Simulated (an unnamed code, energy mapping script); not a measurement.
**CaMn2As2: exchange couplings from total energies**

Wanted: the magnetic order of CaMn2As2, its couplings and an estimate of its ordering temperature, by LDA.

Calculated with the unnamed code; LDA; plane waves, collinear spin, no spin–orbit coupling.

In doubt: warnings of the run leave room for a lower electronic state (steps 2, 4, 5, 6), so energies may not be the lowest and differences between runs may mislead.

## (1) Starting point

It takes space group P-3m1 (No. 164, trigonal). The conventional cell has a = 4.000 Å, b = 4.000 Å, c = 6.996 Å, α = 90.00°, β = 90.00°, γ = 120.00°. Nearest to Ca lie 6 As at 2.99 Å. Mn has 4 As at 2.41 to 2.44 Å nearest. As has 4 Mn at 2.41 to 2.44 Å and 3 Ca at 2.99 Å nearest. Farther neighbours are not listed.

The cell comes from a database of computed structures, and need not be the one that the compound takes in experiment.

A plain semilocal functional is the cheapest rung. It tends to spread open shells too far.

## (2) Parallel start in cell A (5 atoms)

Each cell gets its own parallel run on the same mesh, so that most of the mesh error cancels in the differences.

input.yaml reads:

```yaml
crystal:
  lattice:
    - [4.000337713, 0.0, 0.0]
    - [-2.000168856, 3.464394083, 0.0]
    - [0.0, 0.0, 6.995535]
  atoms:
    - { symbol: Ca, position: [0.0, 0.0, 0.0] }
    - { symbol: Mn, position: [0.333333333, 0.666666667, 0.615869], spin: 3.5 }
    - { symbol: Mn, position: [0.666666667, 0.333333333, 0.384131], spin: 3.5 }
    - { symbol: As, position: [0.666666667, 0.333333333, 0.729099] }
    - { symbol: As, position: [0.333333333, 0.666666667, 0.270901] }
magnetization:
  spin_polarized: true
kpoints:
  mp_grid: { grid: [9, 9, 5] }
hamiltonian:
  xc: lda
scf:
  occupations: { method: fermi_dirac, width: 0.1 }
output:
  eigenvalues: true
```

On the command line:

```console
$ dft run input.yaml --threads 4 --pin off --max-ram 8192MiB --backend cpu --events-out ev --progress --plain --runs-dir out
```

Numbers of over 12 decimals in the logs are rounded to 6 here.

Log:

```text
Engine: dft, aarch64-unknown-linux-gnu
Pseudopotentials: kind: paw
Pseudopotential: Ca, paw, valence charge 10, recommended cutoff 420 eV (normal), Ca.paw
Pseudopotential: Mn, paw, valence charge 15, recommended cutoff 420 eV (normal), Mn.paw
Pseudopotential: As, paw, valence charge 15, recommended cutoff 420 eV (normal), As.paw
Functional definition: SPW92
  exchange = slater_x
  correlation = pw_c
Crystal: 5 atoms, lattice volume = 96.949 Å³
Basis set: ecut = 420 eV, 1919 PW (Γ)
Bands: 47, of which v1, the nominal top of the filled ones, is band 35 counted from 1 (34 counted from 0)
Symmetry: 12 space group operations
Space group: P-3m1 (ITA 164), of the structure as read, at distance tolerance 4.6e-5 Å
Magnetic group: BNS 164.85 (UNI 1315), of the structure as read, at distance tolerance 4.6e-5 Å
k-points: 50 of 405
Non-local potential: Ca, projectors of the file, l = 0: 3, l = 1: 2, l = 2: 2
Non-local potential: Mn, projectors of the file, l = 0: 3, l = 1: 2, l = 2: 3, l = 3: 1
Non-local potential: As, projectors of the file, l = 0: 2, l = 1: 2, l = 2: 3, l = 3: 1
PAW form: soft (Blöchl's): semilocal exchange-correlation on the pseudo side does not see the compensation charge
PAW frozen core: Ca, regenerated for the run's functional, and the local potential with it (the file was generated under x = pbe(κ = 0.804, μ = 0.219515), c = pbe(β = 0.066725))
PAW frozen core: Mn, regenerated for the run's functional, and the local potential with it (the file was generated under x = pbe(κ = 0.804, μ = 0.219515), c = pbe(β = 0.066725))
PAW frozen core: As, regenerated for the run's functional, and the local potential with it (the file was generated under x = pbe(κ = 0.804, μ = 0.219515), c = pbe(β = 0.066725))
PAW one-centre angular grid: Ca, 110 points (default); XC on 64 Gauss nodes
PAW one-centre angular grid: Mn, 590 points (default); XC on 64 Gauss nodes
PAW one-centre angular grid: As, 590 points (default); XC on 64 Gauss nodes
Initial density: superposition of atomic densities (chi_scale 0.1, normalization cell, long waves kept (reshape's long-wave potential 0.10 eV rms))
Starting moments: Σ|m| = 7 μB on 2 of 5 sites
Initial wavefunctions: pseudopotential atomic-orbital guess
Functional: x = slater, c = lda
SCF iter   1: F=—  HF=-19004.075332 eV  |F-HF|=—  |Δ(HF+E_count)|=         —  Δρ=3.68e-2 (↑3.21e-2 ↓3.68e-2)  dr2=5.52e0  dr2_m=5.27e-1  M=5.516 μB ∫|m|=6.063 μB  β_m=0.30  ethr=3.10e-3  ⟨swp⟩=9.0  Hψ=20587  notcnv=0  defer=1
Mixer restart at iter 1: flushing history
preconditioner: auto → Kerker (q_TF=auto, 2.584 Å⁻¹)  [metal: Δε(μ)=0.008 eV  Ē_g=6.195 eV  σ=0.100 eV  W_gap=0.02  n_scr=34 (ndim 8)  ℏωp=19.2 eV  f_vac=0.000  D(μ)=5.19/eV (n_scr^D=36)]
spin=Collinear: Kerker preconditioning applied to the charge; magnetization (m = ρ↑ − ρ↓) channel mixes plain (no charge-response kernel on spin).
SCF iter   2: F=—  HF=-19003.852973 eV  |F-HF|=—  |Δ(HF+E_count)|=   2.22e-1  Δρ=3.17e-2 (↑2.23e-2 ↓3.17e-2)  dr2=2.35e0  dr2_m=3.93e-1  M=5.358 μB ∫|m|=5.890 μB  β_m=0.65  ethr=3.10e-3  ⟨swp⟩=2.7  Hψ=6543  notcnv=0  defer=83
SCF iter   3: F=—  HF=-19004.611819 eV  |F-HF|=—  |Δ(HF+E_count)|=   7.59e-1  Δρ=1.89e-2 (↑1.89e-2 ↓1.33e-2)  dr2=2.06e-1  dr2_m=1.91e-1  M=4.768 μB ∫|m|=5.296 μB  β_m=0.78  ethr=3.10e-3  ⟨swp⟩=3.1  Hψ=7979  notcnv=0  defer=84
SCF iter   4: F=—  HF=-19004.524446 eV  |F-HF|=—  |Δ(HF+E_count)|=         —  Δρ=7.81e-3 (↑7.81e-3 ↓4.44e-3)  dr2=2.25e-1  dr2_m=3.28e-3  M=4.853 μB ∫|m|=5.365 μB  β_m=0.78  ethr=2.95e-4  ⟨swp⟩=2.6  Hψ=10122  notcnv=0  defer=160
Mixer restart at iter 4: flushing history
SCF iter   5: F=—  HF=-19004.510288 eV  |F-HF|=—  |Δ(HF+E_count)|=   1.42e-2  Δρ=1.51e-2 (↑1.51e-2 ↓3.01e-3)  dr2=1.62e-1  dr2_m=4.55e-2  M=4.622 μB ∫|m|=5.127 μB  β_m=0.39  ethr=2.95e-4  ⟨swp⟩=2.8  Hψ=9424  notcnv=0  defer=160
SCF iter   6: F=—  HF=-19004.482160 eV  |F-HF|=—  |Δ(HF+E_count)|=   2.81e-2  Δρ=6.00e-3 (↑6.00e-3 ↓1.80e-3)  dr2=2.69e-2  dr2_m=7.58e-3  M=4.714 μB ∫|m|=5.217 μB  β_m=0.79  ethr=2.32e-4  ⟨swp⟩=2.0  Hψ=7050  notcnv=0  defer=170
SCF iter   7: F=—  HF=-19004.481280 eV  |F-HF|=—  |Δ(HF+E_count)|=   8.80e-4  Δρ=1.04e-3 (↑4.46e-4 ↓1.04e-3)  dr2=2.66e-3  dr2_m=2.10e-4  M=4.784 μB ∫|m|=5.277 μB  β_m=0.89  ethr=3.84e-5  ⟨swp⟩=2.0  Hψ=9013  notcnv=0  defer=170
SCF iter   8: F=—  HF=-19004.481928 eV  |F-HF|=—  |Δ(HF+E_count)|=   6.48e-4  Δρ=5.52e-4 (↑5.52e-4 ↓2.37e-4)  dr2=5.53e-4  dr2_m=7.28e-5  M=4.805 μB ∫|m|=5.299 μB  β_m=0.77  ethr=3.79e-6  ⟨swp⟩=2.0  Hψ=7321  notcnv=0  defer=170
SCF iter   9: F=—  HF=-19004.481462 eV  |F-HF|=—  |Δ(HF+E_count)|=   4.66e-4  Δρ=3.09e-4 (↑3.09e-4 ↓2.40e-4)  dr2=3.29e-4  dr2_m=1.69e-6  M=4.809 μB ∫|m|=5.303 μB  β_m=0.88  ethr=7.90e-7  ⟨swp⟩=2.0  Hψ=6621  notcnv=0  defer=170
SCF iter  10: F=—  HF=-19004.481505 eV  |F-HF|=—  |Δ(HF+E_count)|=   4.33e-5  Δρ=1.21e-4 (↑5.98e-5 ↓1.21e-4)  dr2=4.21e-5  dr2_m=1.30e-6  M=4.804 μB ∫|m|=5.298 μB  β_m=0.94  ethr=4.70e-7  ⟨swp⟩=2.0  Hψ=5471  notcnv=0  defer=170
SCF iter  11: F=—  HF=-19004.481513 eV  |F-HF|=—  |Δ(HF+E_count)|=   7.56e-6  Δρ=9.42e-5 (↑9.42e-5 ↓1.88e-5)  dr2=1.43e-5  dr2_m=1.53e-6  M=4.800 μB ∫|m|=5.294 μB  β_m=0.97  ethr=6.02e-8  ⟨swp⟩=2.0  Hψ=6237  notcnv=0  defer=170
SCF iter  12: F=—  HF=-19004.481511 eV  |F-HF|=—  |Δ(HF+E_count)|=   1.98e-6  Δρ=1.60e-5 (↑1.60e-5 ↓3.61e-6)  dr2=5.25e-7  dr2_m=5.32e-8  M=4.801 μB ∫|m|=5.295 μB  β_m=0.99  ethr=2.04e-8  ⟨swp⟩=2.0  Hψ=5202  notcnv=0  defer=170
SCF iter  13: F=—  HF=-19004.481511 eV  |F-HF|=—  |Δ(HF+E_count)|=   8.53e-8  Δρ=3.30e-6 (↑1.04e-6 ↓3.30e-6)  dr2=2.85e-8  dr2_m=1.76e-9  M=4.801 μB ∫|m|=5.295 μB  β_m=0.99  ethr=7.50e-10  ⟨swp⟩=2.0  Hψ=5181  notcnv=0  defer=170
SCF iter  14: F=-19004.481511 eV  HF=-19004.481511 eV  |F-HF|=2.90e-9  |Δ(HF+E_count)|=   5.04e-9  Δρ=9.74e-7 (↑9.74e-7 ↓7.21e-7)  dr2=3.58e-9  dr2_m=1.86e-11  M=4.801 μB ∫|m|=5.295 μB  ethr=4.07e-11  ⟨swp⟩=6.7  Hψ=14080  notcnv=0
SCF 1 converged in 14 iterations: F = -19004.481511 eV  dr2 = 3.58e-9
  greatest PAW one-centre occupation: 1.002 electrons in one spin orbital (limit 2), on the Mn atom at site 2 (counted from 0), in its partial waves of l = 1
WARN: an SCF from antiferromagnetic starting moments (0.00, -3.50, 3.50, 0.00, 0.00 Bohr magnetons, atom by atom) was not made, by what the run has read of turns of its moments that order reads lower: the deck asks for what bars it, or types moments that do (magnetization.spin_polarized, in the input reference, names some of the keys), or the run goes by scf.lower_state_search: light, the default, which as a rule tries one only behind a close that has lost an order of both signs, or on which an open d or half-filled 4f shell of a PAW file has lost a moment that was set nearer to Hund's than to what is left; [rest of the remark cut]
SCF converged after 14 iterations
Magnetization: 4.8008 μB (37.4004 up, 32.5996 down)
Absolute magnetization: 5.2918 μB (∫|ρ↑−ρ↓|, with the PAW one-centre terms)
Spin contamination: 0.1627 ħ² per cell (⟨S²⟩ above its minimum at these occupations)
Per-site moments (μB) at R_I (Å): [(-0.00524885, 1.232376), (2.307272, 0.995460), (2.307272, 0.995460), (-0.073929, 0.995460), (-0.073929, 0.995460)]
Free energy (F): -19004.481511 eV
Harris-Foulkes:  -19004.481511 eV  (|F-HF|=2.90e-9)
Internal energy: -19004.346653 eV  (E = F + TS)
E sigma→0 (E₀):  -19004.414082 eV
Entropy (-TS):   -0.134857 eV (-26.971 meV/atom)
Fermi energy:    10.874639 eV
--- Per-component energies (eV) ---
  E_band       = -1133.493375
  E_kinetic    = 1098.945392
  E_local      = -9485.905265  (includes V_loc(G=0)·N_el)
  E_nonlocal   = -765.506528
  E_hartree    = 4429.176485
  E_xc         = -519.319587
  E_vxc        = -620.331323  (∫ρ·V_xc dr)
  E_paw        = -6814.048755  (= ΣΔE_a)
  E_vpaw       = -219.053940  (= ΣTr[D̂ρ^β])
  E_aug_tail   = -0.000005  (compensation charges beyond the density's cutoff)
  E_ewald      = -6952.889921
  E_core_change = 5.201532  (= ΣΔE_core)
  E_smearing   = -0.134857  (= −TS)
  E_closure    = -0.000000  (closes the sum)
  Σ components = -19004.481511   (vs F -19004.481511, Δ=0.00e0)
--- Band table (eV; the first three rows and the last of 100) ---
  k-point 0 ↑: bands = [... 31 lower, 9.0155, 9.6522, 10.0025, 10.0025, 11.8232, 11.8232, 12.7547, 12.8795, ... 8 higher]
  k-point 1 ↑: bands = [... 31 lower, 9.0448, 9.6435, 9.9802, 9.9802, 11.8164, 11.8691, 11.8691, 12.9738, ... 8 higher]
  k-point 2 ↑: bands = [... 31 lower, 9.0943, 9.6300, 9.9429, 9.9429, 11.2503, 11.9782, 11.9782, 12.6392, ... 8 higher]
  k-point 49 ↓: bands = [... 31 lower, 10.5753, 10.7796, 10.7796, 11.5352, 11.9262, 11.9262, 12.4720, 12.4720, ... 8 higher]
```

Elapsed: 9.4 s, on 4 threads of Arm Neoverse V1, shared host; peak memory 0.64 GiB; 36 s of CPU time.

The column dr2 measures how far the density is from self-consistency, as an energy; F and HF (Harris–Foulkes) agree once it is small.

Spin moment in the sphere by atom:

```csv
atom,spin moment in the sphere (μB)
Ca1,-0.01
Mn2,2.31
Mn3,2.31
As4,-0.07
As5,-0.07
```

The run ends ferromagnetic.

## (3) Order 2: compensated +−, cell A of 5 atoms

This order reverses 3 of the 3 neighbours at 2.82 Å, 0 of the 6 neighbours at 4.00 Å and 3 of the 3 neighbours at 4.89 Å, counted for an average magnetic atom.

input.yaml, the sections that differ from step 2:

```yaml
crystal:
  lattice:
    - [4.000337713, 0.0, 0.0]
    - [-2.000168856, 3.464394083, 0.0]
    - [0.0, 0.0, 6.995535]
  atoms:
    - { symbol: Ca, position: [0.0, 0.0, 0.0] }
    - { symbol: Mn, position: [0.333333333, 0.666666667, 0.615869], spin: 3.5 }
    - { symbol: Mn, position: [0.666666667, 0.333333333, 0.384131], spin: -3.5 }
    - { symbol: As, position: [0.666666667, 0.333333333, 0.729099] }
    - { symbol: As, position: [0.333333333, 0.666666667, 0.270901] }
# magnetization, kpoints, hamiltonian, scf, output: as in step 2
```

Log:

```text
[...]
Crystal: 5 atoms, lattice volume = 96.949 Å³
Basis set: ecut = 420 eV, 1919 PW (Γ)
Bands: 47, of which v1, the nominal top of the filled ones, is band 35 counted from 1 (34 counted from 0)
Symmetry: 6 space group operations
[...]
k-points: 50 of 405 (time reversal used)
[...]
Starting moments: Σ|m| = 7 μB on 2 of 5 sites
Starting magnetic order: antiferromagnet; an inversion exchanges its spin sublattices: spin-degenerate at every k-point
[...]
SCF iter   1: F=—  HF=-19004.360205 eV  |F-HF|=—  |Δ(HF+E_count)|=         —  Δρ=2.46e-2 (↑2.46e-2 ↓2.46e-2)  dr2=4.93e0  dr2_m=5.20e-2  M=-0.001 μB ∫|m|=7.030 μB  β_m=0.30  ethr=3.10e-3  ⟨swp⟩=8.2  Hψ=20673  notcnv=0  defer=12
[...]
SCF iter  13: F=-19004.748982 eV  HF=-19004.748982 eV  |F-HF|=9.09e-9  |Δ(HF+E_count)|=   3.01e-9  Δρ=2.63e-6 (↑2.26e-6 ↓2.63e-6)  dr2=1.74e-8  dr2_m=3.14e-9  M=0.000 μB ∫|m|=6.729 μB  ethr=1.01e-10  ⟨swp⟩=6.4  Hψ=13940  notcnv=0
SCF 1 converged in 13 iterations: F = -19004.748982 eV  dr2 = 1.74e-8
[...]
SCF converged after 13 iterations
Magnetization: 0.0000 μB (35.0000 up, 35.0000 down)
Absolute magnetization: 6.7334 μB (∫|ρ↑−ρ↓|, with the PAW one-centre terms)
[...]
Per-site moments (μB) at R_I (Å): [(3.0842661452961345e-8, 1.232376), (2.934330, 0.995460), (-2.934328, 0.995460), (-0.00991409, 0.995460), (0.00991389, 0.995460)]
Free energy (F): -19004.748982 eV
[...]
Internal energy: -19004.645562 eV  (E = F + TS)
E sigma→0 (E₀):  -19004.697272 eV
Entropy (-TS):   -0.103420 eV (-20.684 meV/atom)
Fermi energy:    11.060329 eV
[...]
--- Band table (eV; the first three rows and the last of 100) ---
  k-point 0 ↑: bands = [... 31 lower, 9.3393, 10.6541, 11.3902, 11.3902, 12.2735, 12.2735, 12.8371, 13.4157, ... 8 higher]
  k-point 1 ↑: bands = [... 31 lower, 9.3799, 10.4888, 11.3401, 11.3401, 12.2757, 12.2757, 12.4246, 13.7640, ... 8 higher]
  k-point 2 ↑: bands = [... 31 lower, 9.4485, 10.2326, 11.2560, 11.2560, 12.2082, 12.2867, 12.2867, 13.5412, ... 8 higher]
  k-point 49 ↓: bands = [... 31 lower, 9.0738, 9.3807, 9.7534, 9.9202, 11.2250, 11.6375, 11.9025, 12.4833, ... 8 higher]
```

Wall time 16 s (4 threads); peak memory 0.62 GiB.

Spin moment in the sphere by atom:

```csv
atom,spin moment in the sphere (μB)
Ca1,0.00
Mn2,2.93
Mn3,-2.93
As4,-0.01
As5,0.01
```

The run ends antiferromagnetic, 141.59 meV a magnetic atom below the parallel order of its cell (energies taken at zero occupation width, not the printed F).

## (4) Run 3 (parallel; cell B, 10 atoms)

The parallel order again, as the reference for this cell.

input.yaml reads:

```yaml
crystal:
  lattice:
    - [-4.000337713, 0.0, 0.0]
    - [1.0e-09, 6.928788166, 0.0]
    - [2.000168856, -3.464394083, -6.995535]
  atoms:
    - { symbol: Ca, position: [0.0, 0.0, 0.0] }
    - { symbol: Ca, position: [0.5, 0.5, 0.0] }
    - { symbol: Mn, position: [0.6920655, 0.025398833, 0.384131], spin: 3.5 }
    - { symbol: Mn, position: [0.1920655, 0.525398833, 0.384131], spin: 3.5 }
    - { symbol: Mn, position: [0.3079345, 0.974601167, 0.615869], spin: 3.5 }
    - { symbol: Mn, position: [0.8079345, 0.474601167, 0.615869], spin: 3.5 }
    - { symbol: As, position: [0.135450499, 0.802117166, 0.270901] }
    - { symbol: As, position: [0.6354505, 0.302117167, 0.270901] }
    - { symbol: As, position: [0.8645495, 0.197882834, 0.729099] }
    - { symbol: As, position: [0.3645495, 0.697882833, 0.729099] }
magnetization:
  spin_polarized: true
kpoints:
  mp_grid: { grid: [8, 5, 8] }
hamiltonian:
  xc: lda
scf:
  occupations: { method: fermi_dirac, width: 0.1 }
output:
  eigenvalues: true
```

Log:

```text
[...]
Crystal: 10 atoms, lattice volume = 193.899 Å³
Basis set: ecut = 420 eV, 3823 PW (Γ)
Bands: 93, of which v1, the nominal top of the filled ones, is band 70 counted from 1 (69 counted from 0)
Symmetry: 8 space group operations
[...]
k-points: 93 of 320
[...]
Starting moments: Σ|m| = 14 μB on 4 of 10 sites
[...]
k-point 0 ↑: bands = [... 66 lower, 9.6538, 9.9087, 9.9339, 9.9533, 10.0038, 10.0040, 10.2793, 11.5948, ... 19 higher]
  k-point 1 ↑: bands = [... 66 lower, 9.6500, 9.8933, 9.9592, 9.9602, 9.9944, 9.9946, 10.2691, 11.4014, ... 19 higher]
  k-point 2 ↑: bands = [... 66 lower, 9.6412, 9.8782, 9.9713, 9.9715, 9.9722, 10.0035, 10.2373, 11.0525, ... 19 higher]
  k-point 92 ↓: bands = [... 66 lower, 11.0047, 11.2057, 11.6580, 11.6586, 11.7518, 11.7591, 11.8742, 11.9854, ... 19 higher]
[key lines of the parts left out:]
SCF converged after 15 iterations
Magnetization: 9.5894 μB (74.7947 up, 65.2053 down)
Free energy (F): -38008.964156 eV
Fermi energy:    10.876564 eV
```

It took 83 s on 4 threads; peak memory 2.3 GiB.

The run ends ferromagnetic. For each magnetic atom its energy differs from the parallel run of the first cell by -0.72 meV, an error that one common reference would have brought in.

## (5) Run 4 (compensated +−+−; cell B, 10 atoms)

This order reverses 1 of the 3 neighbours at 2.82 Å, 4 of the 6 neighbours at 4.00 Å and 3 of the 3 neighbours at 4.89 Å, counted for an average magnetic atom.

Edit input.yaml of step 4 so:

```diff
@@ -9,5 +9,5 @@
     - { symbol: Mn, position: [0.6920655, 0.025398833, 0.384131], spin: 3.5 }
-    - { symbol: Mn, position: [0.1920655, 0.525398833, 0.384131], spin: 3.5 }
+    - { symbol: Mn, position: [0.1920655, 0.525398833, 0.384131], spin: -3.5 }
     - { symbol: Mn, position: [0.3079345, 0.974601167, 0.615869], spin: 3.5 }
-    - { symbol: Mn, position: [0.8079345, 0.474601167, 0.615869], spin: 3.5 }
+    - { symbol: Mn, position: [0.8079345, 0.474601167, 0.615869], spin: -3.5 }
     - { symbol: As, position: [0.135450499, 0.802117166, 0.270901] }
```

Log:

```text
[...]
Crystal: 10 atoms, lattice volume = 193.899 Å³
Basis set: ecut = 420 eV, 3823 PW (Γ)
Bands: 93, of which v1, the nominal top of the filled ones, is band 70 counted from 1 (69 counted from 0)
Symmetry: 4 space group operations
[...]
k-points: 93 of 320
[...]
Starting moments: Σ|m| = 14 μB on 4 of 10 sites
[...]
k-point 0 ↑: bands = [... 66 lower, 10.3730, 10.5876, 10.6607, 11.0290, 11.2148, 11.7328, 11.8611, 12.1767, ... 19 higher]
  k-point 1 ↑: bands = [... 66 lower, 10.3893, 10.6105, 10.6834, 10.9107, 11.2559, 11.6965, 11.8398, 12.0468, ... 19 higher]
  k-point 2 ↑: bands = [... 66 lower, 10.4309, 10.5829, 10.7423, 10.7806, 11.3043, 11.6029, 11.7723, 11.8975, ... 19 higher]
  k-point 92 ↓: bands = [... 66 lower, 9.9541, 10.1489, 10.5036, 10.5684, 10.8156, 11.1047, 11.2351, 11.4984, ... 19 higher]
[key lines of the parts left out:]
SCF converged after 15 iterations
Magnetization: -0.0000 μB (70.0000 up, 70.0000 down)
Free energy (F): -38009.042993 eV
Fermi energy:    10.873498 eV
```

Run time: 84 s. Hardware: 4 threads; peak memory 2.3 GiB; 5.6 min of CPU time.

The run ends antiferromagnetic, 21.60 meV a magnetic atom below the parallel order of its cell (energies taken at zero occupation width, not the printed F).

## (6) Run 5 (compensated +−−+; cell B, 10 atoms)

This order reverses 2 of the 3 neighbours at 2.82 Å, 4 of the 6 neighbours at 4.00 Å and 0 of the 3 neighbours at 4.89 Å, counted for an average magnetic atom.

Edit input.yaml of step 5 so:

```diff
@@ -10,4 +10,4 @@
     - { symbol: Mn, position: [0.1920655, 0.525398833, 0.384131], spin: -3.5 }
-    - { symbol: Mn, position: [0.3079345, 0.974601167, 0.615869], spin: 3.5 }
-    - { symbol: Mn, position: [0.8079345, 0.474601167, 0.615869], spin: -3.5 }
+    - { symbol: Mn, position: [0.3079345, 0.974601167, 0.615869], spin: -3.5 }
+    - { symbol: Mn, position: [0.8079345, 0.474601167, 0.615869], spin: 3.5 }
     - { symbol: As, position: [0.135450499, 0.802117166, 0.270901] }
```

Log:

```text
[...]
Crystal: 10 atoms, lattice volume = 193.899 Å³
Basis set: ecut = 420 eV, 3823 PW (Γ)
Bands: 93, of which v1, the nominal top of the filled ones, is band 70 counted from 1 (69 counted from 0)
Symmetry: 4 space group operations
[...]
k-points: 93 of 320
[...]
Starting moments: Σ|m| = 14 μB on 4 of 10 sites
[...]
k-point 0 ↑: bands = [... 66 lower, 10.4340, 10.6411, 10.8139, 10.8956, 10.9591, 11.5291, 11.7152, 12.4750, ... 19 higher]
  k-point 1 ↑: bands = [... 66 lower, 10.4157, 10.6347, 10.8109, 10.8939, 10.9797, 11.5191, 11.6277, 12.3651, ... 19 higher]
  k-point 2 ↑: bands = [... 66 lower, 10.2895, 10.6139, 10.8061, 10.8837, 10.9973, 11.4826, 11.4981, 12.2409, ... 19 higher]
  k-point 92 ↓: bands = [... 66 lower, 9.6714, 9.7549, 9.8662, 10.6033, 11.0222, 11.1248, 11.6850, 11.7312, ... 19 higher]
[key lines of the parts left out:]
SCF converged after 16 iterations
Magnetization: -0.0000 μB (70.0000 up, 70.0000 down)
Free energy (F): -38009.227879 eV
Fermi energy:    10.937029 eV
```

Wall time 92 s (4 threads); peak memory 2.3 GiB.

The run ends antiferromagnetic, 68.27 meV a magnetic atom below the parallel order of its cell (energies taken at zero occupation width, not the printed F).

(Part 1 of 2 ends here.)

[Logs and program files are shortened in this print: banners, set-up blocks, solver, clock and traceback lines can be left out without a mark of their own.]

[Logs are printed without paths, hosts, clocks, repeated set-up lines and the standing remarks that a program may print on its own settings, such as how far it seeks lower states.]

[Hosts, paths, dates, database ids (printed as entryN), source tags and the programs' standing remarks are cut or masked in the printed files.]

[Where a cell is said to come from a database of computed structures, the database is the Materials Project.]
